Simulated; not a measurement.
# MgH2O2 (model structure) sheet: optical absorption

A sheet has no bulk dielectric constant, so the results for MgH2O2 (model structure) are given per area. The cell was made here by substitution or stacking, whether or not such a phase is known.

Program: an electronic-structure code. Level of theory: DFT, PBE, plane-wave PAW, default files, scalar-relativistic, independent-particle optical response without local fields. Results are calculated unless marked as measured.

## (1) The structure

The cell holds 5 atoms: 1 Mg, 2 O and 2 H. Cell: a = 3.393 Å, b = 3.395 Å, c = 31.925 Å, α = 90.0°, β = 90.0°, γ = 120.1°. All Mn replaced by Mg in a single layer of MnH2O2. Vacuum lies along c. The height across the vacuum is the one that the program set for its solve, not the one typed.

## (2) Relaxation

The structure was built or cut out here, so it is relaxed before any spectrum is computed.

This step: DFT, PBE, plane-wave PAW, default files, scalar-relativistic, relaxation.

input.yaml reads:

```yaml
crystal:
  lattice:
    - [3.39315683, 0.0, 0.0]
    - [-1.70368151, 2.93707761, 0.0]
    - [0.0, 0.0, 20.04086868]
  atoms:
    - { symbol: Mg, position: [0.0, 0.0, 0.50009614] }
    - { symbol: O, position: [0.67354974, 0.3366134, 0.4463441] }
    - { symbol: O, position: [0.32186861, 0.67176714, 0.55531044] }
    - { symbol: H, position: [0.73522863, 0.40303933, 0.39863934] }
    - { symbol: H, position: [0.4177356, 0.76903388, 0.60136066] }
  periodic: [true, true, false]
kpoints:
  mp_grid: { grid: [9, 9, 1] }
scf:
  occupations: { method: fermi_dirac, width: 0.05 }
hamiltonian:
  xc: pbe
  pseudopotentials: { kind: paw }
output:
  forces: true
  stress: true
relax:
  f_tol: 0.02
  max_steps: 50
  cell: {}
```

The run is started by

```console
dft run input.yaml --threads 4 --pin off --max-ram 8192MiB --backend cpu --events-out ev --progress --plain --runs-dir out
```

Numbers of over 12 decimals in the logs are rounded to 6 here.

Output:

```text
Warning: crystal.periodic: the lattice vector that does not repeat stood 0.000° off the slab's normal, 20.041 Å along it as the deck builds it. The run solves the slab on a vector along the normal, 31.925 Å long, with every atom where it was (on the deck's vector they left 15.98 Å outside them, and the widest stretch free of ions among them is 1.11 Å). A fractional position that the run reports is one of the run's ce [...]
crystal.periodic: the lattice vector that does not repeat stood 0.000° off the slab's normal, 20.041 Å along it as the deck builds it. The run solves the slab on a vector along the normal, 31.925 Å long, with every atom where it was (on the deck's vector they left 15.98 Å outside them, and the widest stretch free of ions among them is 1.11 Å). A fractional position that the run reports is one of the run's cell, which [...]
Engine: dft, x86_64-unknown-linux-gnu
Pseudopotentials: kind: paw
Pseudopotential: Mg, paw, valence charge 10, recommended cutoff 420 eV (normal), Mg.paw
Pseudopotential: O, paw, valence charge 6, recommended cutoff 420 eV (normal), O.paw
Pseudopotential: H, paw, valence charge 1, recommended cutoff 420 eV (normal), H.paw
Functional definition: PBE
  parameter kappa = 0.804
  parameter beta = 0.066725
  exchange = pbe_x(kappa = kappa, mu = beta*pi^2/3)
  correlation = pbe_c(beta = beta)
Crystal: 5 atoms, lattice volume = 318.168 Å³
Basis set: ecut = 420 eV, 6235 PW (Γ), exchange–correlation on 48×48×432 points (8 copies of the dense FFT grid, shifted against one another)
Bands: 17, of which v1, the nominal top of the filled ones, is band 12 counted from 1 (11 counted from 0)
Symmetry: 1 space group operations
Space group: P1 (ITA 1), of the structure as read, at distance tolerance 6.8e-5 Å
k-points: 41 of 81 (time reversal used)
Non-local potential: Mg, projectors of the file, l = 0: 3, l = 1: 2, l = 2: 1
Non-local potential: O, projectors of the file, l = 0: 2, l = 1: 2, l = 2: 1
Non-local potential: H, projectors of the file, l = 0: 2, l = 1: 1
PAW form: soft (Blöchl's): semilocal exchange-correlation on the pseudo side does not see the compensation charge
PAW one-centre angular grid: Mg, 110 points (default); XC on 64 Gauss nodes
PAW one-centre angular grid: O, 110 points (default); XC on 64 Gauss nodes
PAW one-centre angular grid: H, 110 points (default); XC on 64 Gauss nodes
Initial density: superposition of atomic densities (neutral atoms: chi_scale 0, normalization atom), corrected by the library's trained network
Initial wavefunctions: pseudopotential atomic-orbital guess
Functional: x = pbe(κ = 0.804, μ = 0.219515), c = pbe(β = 0.066725)
SCF iter   1: F=—  HF=-3093.670816 eV  |F-HF|=—  |Δ(HF+E_count)|=         —  Δρ=9.88e-4  dr2=4.65e-3  ethr=1.77e-3  ⟨swp⟩=6.9  Hψ=4132  notcnv=0
preconditioner: auto → Resta (q_TF=auto, 1.773 Å⁻¹)  ε∞=1.4  [insulator: Δε(μ)=3.584 eV  Ē_g=13.034 eV  σ=0.050 eV  W_gap=1.00  n_scr=18 (ndim 8)  ℏωp=8.3 eV  f_vac=0.812  D(μ)=0.00/eV (n_scr^D=0)  ε∞_Penn≈1.4  vacuum switching on, ρ_ref=1.2e-2 e/Å³]
SCF iter   2: F=—  HF=-3093.671591 eV  |F-HF|=—  |Δ(HF+E_count)|=   7.75e-4  Δρ=5.27e-4  dr2=1.32e-3  ethr=1.94e-5  ⟨swp⟩=2.8  Hψ=1558  notcnv=0  defer=41
SCF iter   3: F=—  HF=-3093.671849 eV  |F-HF|=—  |Δ(HF+E_count)|=   2.57e-4  Δρ=6.21e-4  dr2=9.57e-4  ethr=5.49e-6  ⟨swp⟩=2.2  Hψ=1157  notcnv=0  defer=41
SCF iter   4: F=—  HF=-3093.671612 eV  |F-HF|=—  |Δ(HF+E_count)|=   2.37e-4  Δρ=3.99e-5  dr2=5.28e-6  ethr=3.99e-6  ⟨swp⟩=2.0  Hψ=1018  notcnv=0  defer=41
SCF iter   5: F=—  HF=-3093.671647 eV  |F-HF|=—  |Δ(HF+E_count)|=   3.52e-5  Δρ=2.18e-5  dr2=9.36e-7  ethr=2.20e-8  ⟨swp⟩=2.0  Hψ=1024  notcnv=0  defer=41
SCF iter   6: F=—  HF=-3093.671649 eV  |F-HF|=—  |Δ(HF+E_count)|=   1.54e-6  Δρ=8.98e-6  dr2=1.93e-7  ethr=3.90e-9  ⟨swp⟩=2.0  Hψ=944  notcnv=0  defer=41
SCF iter   7: F=-3093.671649 eV  HF=-3093.671649 eV  |F-HF|=2.69e-8  |Δ(HF+E_count)|=   4.09e-8  Δρ=4.14e-6  dr2=4.07e-8  ethr=4.17e-10  ⟨swp⟩=5.0  Hψ=2407  notcnv=0
SCF 1 converged in 7 iterations: F = -3093.671649 eV  dr2 = 4.07e-8
  greatest PAW one-centre occupation: 1.000 electrons in one spin orbital (limit 2), on the Mg atom at site 0 (counted from 0), in its partial waves of l = 0
relax step   1: F+E_penalty+E_count = -3093.67164886 eV  Δ(F+E_penalty+E_count) = +0.000e0 eV  max|allowed force component| = 6.544e-1 eV/Å  Δτ_max = 0.0000 Å  P = -5.584 N/m  Ω = 318.168 Å³  fix = [c, alpha, beta]  reactions: c +0.000 N/m; alpha +0.000, beta +0.000 N/m/rad  (7 SCF iters, dr2 threshold 1.00e-7 eV, accepted)
Crystal: 5 atoms, lattice volume = 306.201 Å³
Basis set: ecut = 420 eV, 6071 PW (Γ), exchange–correlation on 48×48×432 points (8 copies of the dense FFT grid, shifted against one another)
Initial density: handed on by an earlier stage of this run
Initial wavefunctions: those handed on with the density
iter 1 solved again at ethr=9.61e-4 eV; its pass at ethr=3.10e-3 eV (dr2=2.31e-1 eV) is discarded
SCF iter   1: F=—  HF=-3093.963194 eV  |F-HF|=—  |Δ(HF+E_count)|=         —  Δρ=9.75e-3  dr2=2.37e-1  ethr=9.61e-4  ⟨swp⟩=1.0  Hψ=4513  notcnv=0
preconditioner: auto → Resta (q_TF=auto, 1.785 Å⁻¹)  ε∞=1.4  [insulator: Δε(μ)=3.902 eV  Ē_g=13.376 eV  σ=0.050 eV  W_gap=1.00  n_scr=18 (ndim 8)  ℏωp=8.5 eV  f_vac=0.817  D(μ)=0.00/eV (n_scr^D=0)  ε∞_Penn≈1.4  vacuum switching on, ρ_ref=1.3e-2 e/Å³]
SCF iter   2: F=—  HF=-3093.902869 eV  |F-HF|=—  |Δ(HF+E_count)|=   6.03e-2  Δρ=4.67e-3  dr2=2.40e-2  ethr=9.61e-4  ⟨swp⟩=3.7  Hψ=1291  notcnv=0
SCF iter   3: F=—  HF=-3093.900784 eV  |F-HF|=—  |Δ(HF+E_count)|=   2.09e-3  Δρ=2.13e-3  dr2=5.33e-3  ethr=9.99e-5  ⟨swp⟩=3.0  Hψ=1333  notcnv=0  defer=5
SCF iter   4: F=—  HF=-3093.900838 eV  |F-HF|=—  |Δ(HF+E_count)|=   5.45e-5  Δρ=7.45e-4  dr2=4.45e-4  ethr=2.22e-5  ⟨swp⟩=2.0  Hψ=1082  notcnv=0  defer=5
SCF iter   5: F=—  HF=-3093.900998 eV  |F-HF|=—  |Δ(HF+E_count)|=   1.59e-4  Δρ=5.63e-5  dr2=6.07e-6  ethr=1.85e-6  ⟨swp⟩=2.2  Hψ=998  notcnv=0  defer=5
SCF iter   6: F=—  HF=-3093.901000 eV  |F-HF|=—  |Δ(HF+E_count)|=   2.83e-6  Δρ=1.63e-5  dr2=6.38e-7  ethr=2.08e-9  ⟨swp⟩=6.0  Hψ=2862  notcnv=0
SCF iter   7: F=-3093.901000 eV  HF=-3093.901001 eV  |F-HF|=6.13e-8  |Δ(HF+E_count)|=   9.62e-8  Δρ=6.36e-6  dr2=9.07e-8  ethr=2.08e-9  ⟨swp⟩=5.0  Hψ=2345  notcnv=0
SCF 2 converged in 7 iterations: F = -3093.901000 eV  dr2 = 9.07e-8
relax step   2: F+E_penalty+E_count = -3093.90100047 eV  Δ(F+E_penalty+E_count) = -2.294e-1 eV  max|allowed force component| = 6.533e-1 eV/Å  Δτ_max = 0.0975 Å  P = -3.458 N/m  Ω = 306.201 Å³  energy of the carried Pulay correction = +7.823e-3 eV  fix = [c, alpha, beta]  reactions: c -0.000 N/m; alpha -0.000, beta -0.000 N/m/rad  (7 SCF iters, dr2 threshold 5.00e-7 eV, accepted)
Crystal: 5 atoms, lattice volume = 285.052 Å³
Basis set: ecut = 420 eV, 5655 PW (Γ), exchange–correlation on 48×48×432 points (8 copies of the dense FFT grid, shifted against one another)
iter 1 solved again at ethr=3.43e-4 eV; its pass at ethr=3.10e-3 eV (dr2=8.23e-2 eV) is discarded
SCF iter   1: F=—  HF=-3094.031000 eV  |F-HF|=—  |Δ(HF+E_count)|=         —  Δρ=5.56e-3  dr2=8.19e-2  ethr=3.43e-4  ⟨swp⟩=2.0  Hψ=4478  notcnv=0
preconditioner: auto → Resta (q_TF=auto, 1.806 Å⁻¹)  ε∞=1.4  [insulator: Δε(μ)=3.740 eV  Ē_g=13.504 eV  σ=0.050 eV  W_gap=1.00  n_scr=18 (ndim 8)  ℏωp=8.8 eV  f_vac=0.810  D(μ)=0.00/eV (n_scr^D=0)  ε∞_Penn≈1.4  vacuum switching on, ρ_ref=1.3e-2 e/Å³]
SCF iter   2: F=—  HF=-3094.013747 eV  |F-HF|=—  |Δ(HF+E_count)|=   1.73e-2  Δρ=3.30e-3  dr2=1.42e-2  ethr=3.41e-4  ⟨swp⟩=4.3  Hψ=1980  notcnv=0  defer=22
SCF iter   3: F=—  HF=-3094.011190 eV  |F-HF|=—  |Δ(HF+E_count)|=   2.56e-3  Δρ=1.33e-3  dr2=2.65e-3  ethr=5.92e-5  ⟨swp⟩=2.0  Hψ=1152  notcnv=0  defer=22
SCF iter   4: F=—  HF=-3094.011202 eV  |F-HF|=—  |Δ(HF+E_count)|=   1.20e-5  Δρ=5.58e-4  dr2=5.25e-4  ethr=1.10e-5  ⟨swp⟩=1.6  Hψ=781  notcnv=0  defer=22
SCF iter   5: F=—  HF=-3094.011187 eV  |F-HF|=—  |Δ(HF+E_count)|=   1.42e-5  Δρ=1.18e-4  dr2=2.42e-5  ethr=2.19e-6  ⟨swp⟩=2.2  Hψ=948  notcnv=0  defer=22
SCF iter   6: F=—  HF=-3094.011177 eV  |F-HF|=—  |Δ(HF+E_count)|=   9.98e-6  Δρ=1.73e-5  dr2=5.74e-7  ethr=1.01e-7  ⟨swp⟩=2.2  Hψ=934  notcnv=0  defer=23
SCF iter   7: F=-3094.011178 eV  HF=-3094.011178 eV  |F-HF|=5.80e-8  |Δ(HF+E_count)|=   3.98e-7  Δρ=5.94e-6  dr2=7.90e-8  ethr=2.08e-9  ⟨swp⟩=5.2  Hψ=2517  notcnv=0
SCF 3 converged in 7 iterations: F = -3094.011178 eV  dr2 = 7.90e-8
relax step   3: F+E_penalty+E_count = -3094.01117779 eV  Δ(F+E_penalty+E_count) = -1.102e-1 eV  max|allowed force component| = 9.646e-1 eV/Å  Δτ_max = 0.0779 Å  P = -0.242 N/m  Ω = 285.052 Å³  energy of the carried Pulay correction = +2.241e-2 eV  fix = [c, alpha, beta]  reactions: c -0.000 N/m; alpha -0.000, beta -0.000 N/m/rad  (7 SCF iters, dr2 threshold 5.00e-7 eV, accepted)
[...]
relax step   4: F+E_penalty+E_count = -3094.02722369 eV  Δ(F+E_penalty+E_count) = -1.605e-2 eV  max|allowed force component| = 1.443e-2 eV/Å  Δτ_max = 0.0433 Å  P = +0.026 N/m  Ω = 282.161 Å³  energy of the carried Pulay correction = +2.448e-2 eV  fix = [c, alpha, beta]  reactions: c -0.000 N/m; alpha +0.000, beta -0.000 N/m/rad  (6 SCF iters, dr2 threshold 5.00e-7 eV, accepted)
[...]
relax step   5: F+E_penalty+E_count = -3094.01425200 eV  Δ(F+E_penalty+E_count) = +1.297e-2 eV  max|allowed force component| = 9.593e-3 eV/Å  Δτ_max = 0.0000 Å  P = -0.257 N/m  Ω = 282.161 Å³  fix = [c, alpha, beta]  reactions: c -0.000 N/m; alpha -0.000, beta -0.000 N/m/rad  stress off target by 2.75e-1 N/m on what of the cell is left free  SCF on the basis re-selected at this cell (its energy is not comparable with the rows above)  (8 SCF iters)
[...]
relax step   6: F+E_penalty+E_count = -3094.01589724 eV  Δ(F+E_penalty+E_count) = -1.645e-3 eV  max|allowed force component| = 6.202e-3 eV/Å  Δτ_max = 0.0053 Å  P = +0.020 N/m  Ω = 280.502 Å³  energy of the carried Pulay correction = +1.209e-3 eV  fix = [c, alpha, beta]  reactions: c +0.000 N/m; alpha +0.000, beta +0.000 N/m/rad  (5 SCF iters, dr2 threshold 9.59e-8 eV, accepted)
iter 1 solved again at ethr=1.16e-7 eV; its pass at ethr=3.10e-3 eV (dr2=2.78e-5 eV) is discarded
SCF iter   1: F=—  HF=-3094.014743 eV  |F-HF|=—  |Δ(HF+E_count)|=         —  Δρ=2.12e-5  dr2=1.74e-7  ethr=1.16e-7  ⟨swp⟩=4.7  Hψ=6276  notcnv=0
preconditioner: auto → Resta (q_TF=auto, 1.811 Å⁻¹)  ε∞=1.5  [insulator: Δε(μ)=3.363 eV  Ē_g=13.192 eV  σ=0.050 eV  W_gap=1.00  n_scr=18 (ndim 8)  ℏωp=8.9 eV  f_vac=0.815  D(μ)=0.00/eV (n_scr^D=0)  ε∞_Penn≈1.5  vacuum switching on, ρ_ref=1.3e-2 e/Å³]
SCF iter   2: F=—  HF=-3094.014749 eV  |F-HF|=—  |Δ(HF+E_count)|=   6.12e-6  Δρ=1.03e-5  dr2=4.61e-8  ethr=7.23e-10  ⟨swp⟩=3.0  Hψ=1522  notcnv=0
SCF iter   3: F=—  HF=-3094.014749 eV  |F-HF|=—  |Δ(HF+E_count)|=   1.33e-7  Δρ=3.54e-6  dr2=1.72e-8  ethr=1.92e-10  ⟨swp⟩=2.0  Hψ=1025  notcnv=0
SCF iter   4: F=—  HF=-3094.014749 eV  |F-HF|=—  |Δ(HF+E_count)|=   2.82e-9  Δρ=5.38e-7  dr2=2.88e-10  ethr=7.17e-11  ⟨swp⟩=2.0  Hψ=1025  notcnv=0
SCF iter   5: F=-3094.014749 eV  HF=-3094.014749 eV  |F-HF|=6.18e-11  |Δ(HF+E_count)|=  2.20e-10  Δρ=1.49e-7  dr2=2.21e-11  ethr=1.00e-12  ⟨swp⟩=5.3  Hψ=3717  notcnv=0
SCF 7 converged in 5 iterations: F = -3094.014749 eV  dr2 = 2.21e-11
relax step   7: F+E_penalty+E_count = -3094.01474878 eV  Δ(F+E_penalty+E_count) = +1.148e-3 eV  max|allowed force component| = 5.878e-3 eV/Å  Δτ_max = 0.0000 Å  P = +0.001 N/m  Ω = 280.502 Å³  fix = [c, alpha, beta]  reactions: c +0.000 N/m; alpha +0.000, beta -0.000 N/m/rad  stress off target by 1.34e-2 N/m on what of the cell is left free  SCF on the basis re-selected at this cell (its energy is not comparable with the rows above)  (5 SCF iters)
basis re-selected at this cell: Δ(F+E_penalty+E_count) = +1.148e-3 eV, ΔP = -0.019 N/m vs the last step (what re-selecting the basis moved, of the pressure what is left beyond the Pulay correction that the steps carried, after the strain that the cell walked since its last selection, with what the two solves' SCF thresholds leave and, on support functions, any second-order correction that the steps lacked; it is no m [...]
SCF converged after 5 iterations
Free energy (F): -3094.014749 eV
Harris-Foulkes:  -3094.014749 eV  (|F-HF|=6.18e-11)
Internal energy: -3094.014749 eV  (E = F + TS)
E sigma→0 (E₀):  -3094.014749 eV
Fermi energy:    -2.848050 eV
--- Per-component energies (eV) ---
  E_band       = -583.607295
  E_kinetic    = 458.051777
  E_local      = -42850.459814  (includes V_loc(G=0)·N_el)
  E_nonlocal   = 194.721837
  E_hartree    = 20982.838292
  E_xc         = -195.538875
  E_vxc        = -250.114972  (∫ρ·V_xc dr)
  E_paw        = -610.473192  (= ΣΔE_a)
  E_vpaw       = -101.485293  (= ΣTr[D̂ρ^β])
  E_aug_tail   = 0.002495  (compensation charges beyond the density's cutoff)
  E_ewald      = 18926.842732
  E_smearing   = -0.000000  (= −TS)
  E_closure    = -0.000000  (closes the sum)
  Σ components = -3094.014749   (vs F -3094.014749, Δ=0.00e0)
--- Forces (eV/Å), atoms counted from 1 ---
  atom   1  Mg     0.00009912     0.00017018     0.00018717
  atom   2  O     -0.00047623     0.00079430    -0.00572146
  atom   3  O      0.00070910     0.00003048     0.00587792
  atom   4  H      0.00014041    -0.00024234     0.00274238
  atom   5  H     -0.00047200    -0.00075126    -0.00308620
  max |Σ_I F_I| component: 1.35e-6 eV/Å
--- 2D stress c σ (N/m, compression-positive) ---
        0.007933      -0.010239       0.000000
       -0.010239      -0.005563       0.000000
        0.000000       0.000000       0.000000
  P = ½ c Tr σ = 0.0012 N/m
--- Relaxed structure (5 steps of the walk, 5 accepted, 2 SCFs on fresh bases) ---
  F+E_penalty+E_count = -3094.01474878 eV   max|allowed force component| = 5.878e-3 eV/Å   (the final SCF, on the basis selected at the relaxed cell)
  cell:  # Å, volume = 280.5016 Å³
    - [3.184760, 0.00442695, 0]
    - [-1.595215, 2.756594, 0]
    - [0, 0, 31.925423]
  atoms:
    - { symbol: Mg, position: [0.029580, 0.035970, 0.314090] }
    - { symbol: O, position: [0.696249, 0.369291, 0.281697] }
    - { symbol: O, position: [0.362916, 0.702652, 0.346483] }
    - { symbol: H, position: [0.696319, 0.369433, 0.251503] }
    - { symbol: H, position: [0.363318, 0.703108, 0.376677] }
```

Elapsed: 17 s, on 4 threads of Intel Xeon Platinum 8488C (Sapphire Rapids), shared host; peak memory 0.69 GiB; 64 s of CPU time.

With the open boundary the program solves in a cell lengthened to 31.9 Å along the normal; volumes below are of that cell.

Relaxation path:

| step | energy less that of the first step (eV) | largest force component (eV/Å) | volume (Å³) |
| --- | --- | --- | --- |
| 1 | 0.0000 | 0.6544 | 318.17 |
| 2 | -0.2294 | 0.6533 | 306.20 |
| 3 | -0.3395 | 0.9646 | 285.05 |
| 4 | -0.3556 | 0.0144 | 282.16 |
| 5* | -0.3426 | 0.0096 | 282.16 |
| 6 | -0.3442 | 0.0062 | 280.50 |
| 7* | -0.3431 | 0.0059 | 280.50 |

Relaxation steps marked * repeat the geometry before them on a plane-wave basis chosen anew for their cell, so energy and pressure can jump there.

| cell as run | before | after | change |
| --- | --- | --- | --- |
| a (Å) | 3.393 | 3.185 | -6.1 % |
| b (Å) | 3.395 | 3.185 | -6.2 % |
| γ (°) | 120.12 | 119.98 | -0.1 % |

The atoms that moved most (Å, along periodic axes as changes of fractional coordinates times the final cell, across vacuum about the mean position):

| atom | dx | dy | dz | length |
| --- | --- | --- | --- | --- |
| H5 | -0.068 | -0.182 | -0.026 | 0.196 |
| O3 | 0.081 | 0.085 | -0.067 | 0.136 |
| H4 | -0.070 | -0.093 | 0.040 | 0.123 |
| Mg1 | 0.037 | 0.099 | 0.005 | 0.106 |
| O2 | 0.020 | 0.090 | 0.048 | 0.104 |

Final coordinates:

```cif
data_structure
_symmetry_space_group_name_H-M 'P 1'
_symmetry_Int_Tables_number 1
_cell_length_a 3.1848
_cell_length_b 3.1849
_cell_length_c 31.9254
_cell_angle_alpha 90.000
_cell_angle_beta 90.000
_cell_angle_gamma 119.978
_cell_volume 280.50
loop_
_atom_site_label
_atom_site_type_symbol
_atom_site_fract_x
_atom_site_fract_y
_atom_site_fract_z
_atom_site_occupancy
Mg1 Mg 0.02958 0.03597 0.31409 1
O2 O 0.69625 0.36929 0.28170 1
O3 O 0.36292 0.70265 0.34648 1
H4 H 0.69632 0.36943 0.25150 1
H5 H 0.36332 0.70311 0.37668 1
```

The relaxation ends with a largest force component of 0.0059 eV/Å.

[end of part 1 of 2]

[Logs are printed without paths, hosts, clocks, repeated set-up lines and the standing remarks that a program may print on its own settings, such as how far it seeks lower states.]

[Hosts, paths, dates, database ids (printed as entryN), source tags and the programs' standing remarks are cut or masked in the printed files.]
